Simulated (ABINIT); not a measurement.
# Quasiparticle gap of NbAgO3 (Pm-3m) in ABINIT

Wanted: ground state, empty states, screening and self-energy for NbAgO3 (Pm-3m).

Calculated with ABINIT 10.8.3; LDA and many-body steps on it, plane waves.

Most raw output is cut from this account.

## (1) The structure

Symmetry: Pm-3m, No. 221, cubic system. The conventional cell has a = 4.024 Å, b = 4.024 Å, c = 4.024 Å, α = 90.00°, β = 90.00°, γ = 90.00°. Nearest to Nb lie 6 O at 2.01 Å. Nearest to Ag lie 12 O at 2.85 Å. Nearest to O lie 2 Nb at 2.01 Å. Farther neighbours and most contacts between anions are not listed.

The cell and positions are those that the Materials Project relaxed with its own functionals (PBE, PBE+U or r2SCAN), kept fixed.

## (2) Ground state

This step: ABINIT 10.8.3; DFT, LDA, plane waves, norm-conserving pseudopotentials.

The ground-state density comes first.

File run.abi:

```
acell 3*1.0 Angstrom
rprim 
  4.023986000000 0.000000000000 0.000000000000
  0.000000000000 4.023986000000 0.000000000000
  0.000000000000 0.000000000000 4.023986000000
ntypat 3
znucl 41 47 8
natom 5
typat 1 2 3 3 3
xred 
  0.000000000000 0.000000000000 0.000000000000
  0.500000000000 0.500000000000 0.500000000000
  0.500000000000 0.000000000000 0.000000000000
  0.000000000000 0.500000000000 0.000000000000
  0.000000000000 0.000000000000 0.500000000000
pp_dirpath "pseudos"
pseudos "Nb.upf, Ag.upf, O.upf"
ecut 39
ngkpt 6 6 6
nshiftk 1
shiftk 0 0 0
kptopt 1
chksymbreak 0
nband 31
occopt 1
tolvrs 1e-10
nstep 60
prtwf 0
optforces 0
optstress 0
indata_prefix "in"
outdata_prefix "out"
tmpdata_prefix "tmp"
```

On the command line:

```bash
> OMP_NUM_THREADS=1 mpirun -n 4 abinit run.abi > log
```

Run time: 76 s. Hardware: 4 MPI ranks of Arm Neoverse N1, shared host; peak memory 0.35 GiB.

This step gave:

```yaml
total_energy: -7263.8295 eV
gap: 1.309 eV
k_of_the_valence_top: 0.5, 0.5, 0
k_of_the_conduction_bottom: 0.5, 0, 0
least_direct_gap: 1.513 eV
```

The gap is indirect, with the least direct gap 0.20 eV higher.

## (3) Bands along the symmetry lines

The cheap functional maps the bands first; the places of the edges decide which points the dearer methods must see.

File run.abi:

```
acell 3*1.0 Angstrom
rprim 
  4.023986000000 0.000000000000 0.000000000000
  0.000000000000 4.023986000000 0.000000000000
  0.000000000000 0.000000000000 4.023986000000
ntypat 3
znucl 41 47 8
natom 5
typat 1 2 3 3 3
xred 
  0.000000000000 0.000000000000 0.000000000000
  0.500000000000 0.500000000000 0.500000000000
  0.500000000000 0.000000000000 0.000000000000
  0.000000000000 0.500000000000 0.000000000000
  0.000000000000 0.000000000000 0.500000000000
pp_dirpath "pseudos"
pseudos "Nb.upf, Ag.upf, O.upf"
ecut 39
iscf -2
irdden 1
kptopt 0
nkpt 50
kpt 
  0.00000000 0.00000000 0.00000000
  0.00000000 0.06250000 0.00000000
  0.00000000 0.12500000 0.00000000
  0.00000000 0.18750000 0.00000000
  0.00000000 0.25000000 0.00000000
  0.00000000 0.31250000 0.00000000
  0.00000000 0.37500000 0.00000000
  0.00000000 0.43750000 0.00000000
  0.00000000 0.50000000 0.00000000
  0.06250000 0.50000000 0.00000000
  0.12500000 0.50000000 0.00000000
  0.18750000 0.50000000 0.00000000
  0.25000000 0.50000000 0.00000000
  0.31250000 0.50000000 0.00000000
  0.37500000 0.50000000 0.00000000
  0.43750000 0.50000000 0.00000000
  0.50000000 0.50000000 0.00000000
  0.43750000 0.43750000 0.00000000
  0.37500000 0.37500000 0.00000000
  0.31250000 0.31250000 0.00000000
  0.25000000 0.25000000 0.00000000
  0.18750000 0.18750000 0.00000000
  0.12500000 0.12500000 0.00000000
  0.06250000 0.06250000 0.00000000
  0.00000000 0.00000000 0.00000000
  0.06250000 0.06250000 0.06250000
  0.12500000 0.12500000 0.12500000
  0.18750000 0.18750000 0.18750000
  0.25000000 0.25000000 0.25000000
  0.31250000 0.31250000 0.31250000
  0.37500000 0.37500000 0.37500000
  0.43750000 0.43750000 0.43750000
  0.50000000 0.50000000 0.50000000
  0.43750000 0.50000000 0.43750000
  0.37500000 0.50000000 0.37500000
  0.31250000 0.50000000 0.31250000
  0.25000000 0.50000000 0.25000000
  0.18750000 0.50000000 0.18750000
  0.12500000 0.50000000 0.12500000
  0.06250000 0.50000000 0.06250000
  0.00000000 0.50000000 0.00000000
  0.50000000 0.50000000 0.50000000
  0.50000000 0.50000000 0.43750000
  0.50000000 0.50000000 0.37500000
  0.50000000 0.50000000 0.31250000
  0.50000000 0.50000000 0.25000000
  0.50000000 0.50000000 0.18750000
  0.50000000 0.50000000 0.12500000
  0.50000000 0.50000000 0.06250000
  0.50000000 0.50000000 0.00000000
istwfk *1
nband 32
nbdbuf 2
tolwfr 1e-08
nstep 40
prtwf 0
prtvol 0
indata_prefix "in"
outdata_prefix "out"
tmpdata_prefix "tmp"
```

Wall time 90 s (4 MPI ranks); peak memory 0.39 GiB.

This step gave:

| Property | Result |
| --- | --- |
| gap | 1.309 eV |
| k of the valence top | 0.5, 0.5, 0 |
| k of the conduction bottom | 0, 0.5, 0 |
| least direct gap | 1.513 eV |

The gap is 1.309 eV, as in the run before at this level.

The electronic bands at the labelled points (eV, zero at the top of the highest filled band):

| point | band 22 | band 23 | band 24 | band 25 | band 26 | band 27 | band 28 | band 29 |
| --- | --- | --- | --- | --- | --- | --- | --- | --- |
| Γ | -1.34 | -1.10 | -1.10 | -1.10 | 1.46 | 1.46 | 1.46 | 1.50 |
| halfway | -1.38 | -0.61 | -0.60 | -0.60 | 1.39 | 2.69 | 2.69 | 2.77 |
| X | -1.39 | -0.27 | -0.20 | -0.20 | 1.31 | 3.77 | 3.77 | 4.63 |
| halfway | -1.02 | -0.77 | -0.52 | -0.29 | 2.66 | 3.78 | 4.01 | 4.92 |
| M | -1.30 | -0.63 | -0.63 | 0.00 | 3.80 | 3.80 | 4.55 | 5.24 |
| halfway | -1.12 | -0.75 | -0.63 | -0.58 | 2.64 | 2.72 | 2.98 | 4.00 |
| Γ | -1.34 | -1.10 | -1.10 | -1.10 | 1.46 | 1.46 | 1.46 | 1.50 |
| halfway | -1.24 | -0.85 | -0.24 | -0.24 | 2.76 | 3.44 | 3.44 | 4.41 |
| R | -1.30 | -0.30 | -0.30 | -0.30 | 3.14 | 4.85 | 4.85 | 4.85 |
| halfway | -1.10 | -0.41 | -0.37 | -0.26 | 3.28 | 3.85 | 4.30 | 4.63 |
| X | -1.39 | -0.27 | -0.20 | -0.20 | 1.31 | 3.77 | 3.77 | 4.63 |
| jump to R | -1.30 | -0.30 | -0.30 | -0.30 | 3.14 | 4.85 | 4.85 | 4.85 |
| halfway | -1.29 | -0.37 | -0.37 | -0.14 | 3.88 | 4.18 | 4.18 | 4.92 |
| M | -1.30 | -0.63 | -0.63 | 0.00 | 3.80 | 3.80 | 4.55 | 5.24 |

## (4) Empty states on the mesh, 2×2×2 mesh, 74 bands

The sums over transitions need many empty states on a uniform mesh; this step solves for them.

File run.abi:

```
acell 3*1.0 Angstrom
rprim 
  4.023986000000 0.000000000000 0.000000000000
  0.000000000000 4.023986000000 0.000000000000
  0.000000000000 0.000000000000 4.023986000000
ntypat 3
znucl 41 47 8
natom 5
typat 1 2 3 3 3
xred 
  0.000000000000 0.000000000000 0.000000000000
  0.500000000000 0.500000000000 0.500000000000
  0.500000000000 0.000000000000 0.000000000000
  0.000000000000 0.500000000000 0.000000000000
  0.000000000000 0.000000000000 0.500000000000
pp_dirpath "pseudos"
pseudos "Nb.upf, Ag.upf, O.upf"
ecut 39
ngkpt 2 2 2
nshiftk 1
shiftk 0 0 0
kptopt 1
chksymbreak 0
iscf -2
irdden 1
istwfk *1
nband 74
nbdbuf 6
tolwfr 1e-09
nstep 60
prtvol 0
indata_prefix "in"
outdata_prefix "out"
tmpdata_prefix "tmp"
```

Run time: 19 s. Hardware: 4 MPI ranks; peak memory 0.3 GiB.

Numbers from this step:

```
gap                                                           : 1.309 eV
k of the valence top                                          : 0.5, 0.5, 0
k of the conduction bottom                                    : 0.5, 0, 0
least direct gap                                              : 1.513 eV
k points computed                                             : 4
lowest point of the top converged band, above the valence top : 37.37 eV
```

On this mesh the gap is 1.309 eV.

## (5) Screening, 2×2×2 mesh, 68 bands, screening to 106.1 eV

The RPA dielectric matrix is built and inverted for each q.

This step: RPA screening on LDA, plane waves, norm-conserving pseudopotentials.

Edit run.abi of step 4 so:

```diff
@@ -23,10 +23,11 @@
 chksymbreak 0
-iscf -2
-irdden 1
 istwfk *1
-nband 74
-nbdbuf 6
-tolwfr 1e-09
-nstep 60
-prtvol 0
+occopt 1
+irdwfk 1
+optdriver 3
+nband 68
+ecuteps 3.9
+inclvkb 2
+awtr 1
+symchi 1
 indata_prefix "in"
```

It took 14 s on 4 MPI ranks; peak memory 0.63 GiB.

Numbers from this step:

```yaml
eps_infinity_with_local_fields_on_this_mesh_along_the_program_s_q_direction: 18.12
the_same_without_local_fields: 19.04
plasma_frequency: 32.53 eV
plane_waves_in_the_screening_matrix: 171
```

Local fields lower ε∞ by 5 %. On a Γ-centred mesh this coarse the value itself is usually too large, while a short band sum pulls it down.

## (6) Self-energy, 2×2×2 mesh, 68 bands, screening to 106.1 eV

The self-energy is evaluated for the states that the input lists, and the levels follow from it, in one-shot runs by the linearised quasiparticle equation.

This step: G0W0 on LDA, plane waves, norm-conserving pseudopotentials.

Edit run.abi of step 5 so:

```diff
@@ -26,8 +26,19 @@
 irdwfk 1
-optdriver 3
+optdriver 4
 nband 68
+gwcalctyp 0
+ecutsigx 39
+symsigma 1
+nkptgw 3
+kptgw 
+  0.5000000000 0.5000000000 0.0000000000
+  0.5000000000 0.0000000000 0.0000000000
+  0.0000000000 0.0000000000 0.0000000000
+bdgw 
+  23 27
+  24 28
+  23 28
 ecuteps 3.9
-inclvkb 2
-awtr 1
-symchi 1
+irdscr 1
+ppmodel 1
 indata_prefix "in"
```

Elapsed: 11 s, on 4 MPI ranks; peak memory 0.73 GiB.

This step gave:

| Quantity | Value |
| --- | --- |
| G0W0 gap on the points computed | 2.422 eV |
| starting gap on the mesh | 1.309 eV |
| k of the valence top | 0.5, 0.5, 0 |
| k of the conduction bottom | 0.5, 0, 0 |
| Z at the valence top | 0.765 |
| Z at the conduction bottom | 0.809 |
| least direct G0W0 gap on the computed points | 2.929 eV |

The gap on the mesh goes from 1.31 eV to 2.42 eV, a correction of +1.11 eV.

Limits: finite bands, cutoff and mesh; d shell near the gap, gap tends to lie low; no spin-orbit coupling; coarse k mesh. v1 is the top filled band, c1 the lowest empty one. Levels before and after the correction, in eV, zero at the valence-band top of each column:

|  | conduction bottom | valence top |
| --- | --- | --- |
| Kohn-Sham | 1.31 | 0.00 |
| G0W0 | 2.42 | 0.00 |

|  | level | energy (eV) |
| --- | --- | --- |
| Kohn-Sham | (0.5 0.5 0) v3-v2 | -0.625 |
| Kohn-Sham | (0.5 0.5 0) v1 | 0.000 |
| Kohn-Sham | (0.5 0.5 0) c1-c2 | 3.797 |
| Kohn-Sham | (0.5 0 0) v2-v1 | -0.205 |
| Kohn-Sham | (0.5 0 0) c1 | 1.309 |
| Kohn-Sham | (0.5 0 0) c2-c3 | 3.766 |
| G0W0 | (0.5 0.5 0) v3-v2 | -1.133 |
| G0W0 | (0.5 0.5 0) v1 | 0.000 |
| G0W0 | (0.5 0.5 0) c1-c2 | 5.036 |
| G0W0 | (0.5 0 0) v2-v1 | -0.507 |
| G0W0 | (0.5 0 0) c1 | 2.422 |
| G0W0 | (0.5 0 0) c2-c3 | 4.995 |

## (7) Where the time went

Times are wall times on 4 MPI ranks of Arm Neoverse N1, shared host, good to a factor of about two.

| step | time | share | memory (GiB) |
| --- | --- | --- | --- |
| ground state | 76 s | 36 % | 0.35 |
| bands along the symmetry lines | 90 s | 43 % | 0.39 |
| empty states on the mesh | 19 s | 9 % | 0.3 |
| screening | 14 s | 7 % | 0.63 |
| self-energy | 11 s | 5 % | 0.73 |

## (8) Summary of results

| Item | Value |
| --- | --- |
| LDA gap | 1.31 eV, indirect |
| G0W0 gap on the mesh | 2.42 eV |
| GW settings | 2×2×2 mesh, 68 bands, screening to 106.1 eV, Godby-Needs plasmon pole |
| known limits | not at the basis limit; d shell near the gap, gap tends to lie low; no spin-orbit coupling; coarse k mesh |

In words: G0W0 moves the gap on the mesh from 1.31 eV to 2.42 eV (+1.11 eV), with Z of 0.77 and 0.81 at the edges. Local fields lower the RPA ε∞ on this mesh from 19.04 to 18.12; a Γ-centred mesh this coarse tends to raise both, most where the direct gap is narrow, while a short band sum lowers them. Only 3 of the mesh's irreducible points were corrected, so a valley elsewhere could overtake. Bands and cutoff are finite, so the gap is not at the basis limit. The miss can reach some tenths of an eV and take either sign; the mesh is an error of its own. In the G0W0 run levels were corrected at 3 k points alone, so a gap called «on the mesh» is the least over those, and an edge elsewhere would be missed. The 2×2×2 mesh is coarse for this cell, which bears on the long-range parts of exchange and screening. This is the ideal cubic cell; many perovskites, halides above all, are cubic only on average, and local tilts or off-centring can widen the gap. A d shell, filled or nearly so, lies near the gap. One-shot GW converges very slowly in bands there, not always from below, and on a semilocal start the gap tends to come out low; starts rich in exact exchange can overshoot instead. The many-body steps are scalar-relativistic: spin-orbit coupling is not in them.

[Paths, hosts, dates, memory and timing lines, banners, echoed tables and standing remarks are left out of the program output.]

[Logs are printed without paths, hosts, clocks, repeated set-up lines and the standing remarks that a program may print on its own settings, such as how far it seeks lower states.]

[Runs of the session that timed out or met a known fault of the program may be left out.]

[Hosts, paths, dates, database ids (printed as entryN), source tags and the programs' standing remarks are cut or masked in the printed files.]

[G0W0 gaps are taken among the corrected bands and points alone; a level outside them can change the order at an edge.]

[Where the unnamed code stands beside ABINIT at settings called matched, ABINIT's density can come from a denser mesh and the files from another edition; pairs whose starting gaps differed by over 0.03 eV were left out, so agreement reads better than it is.]
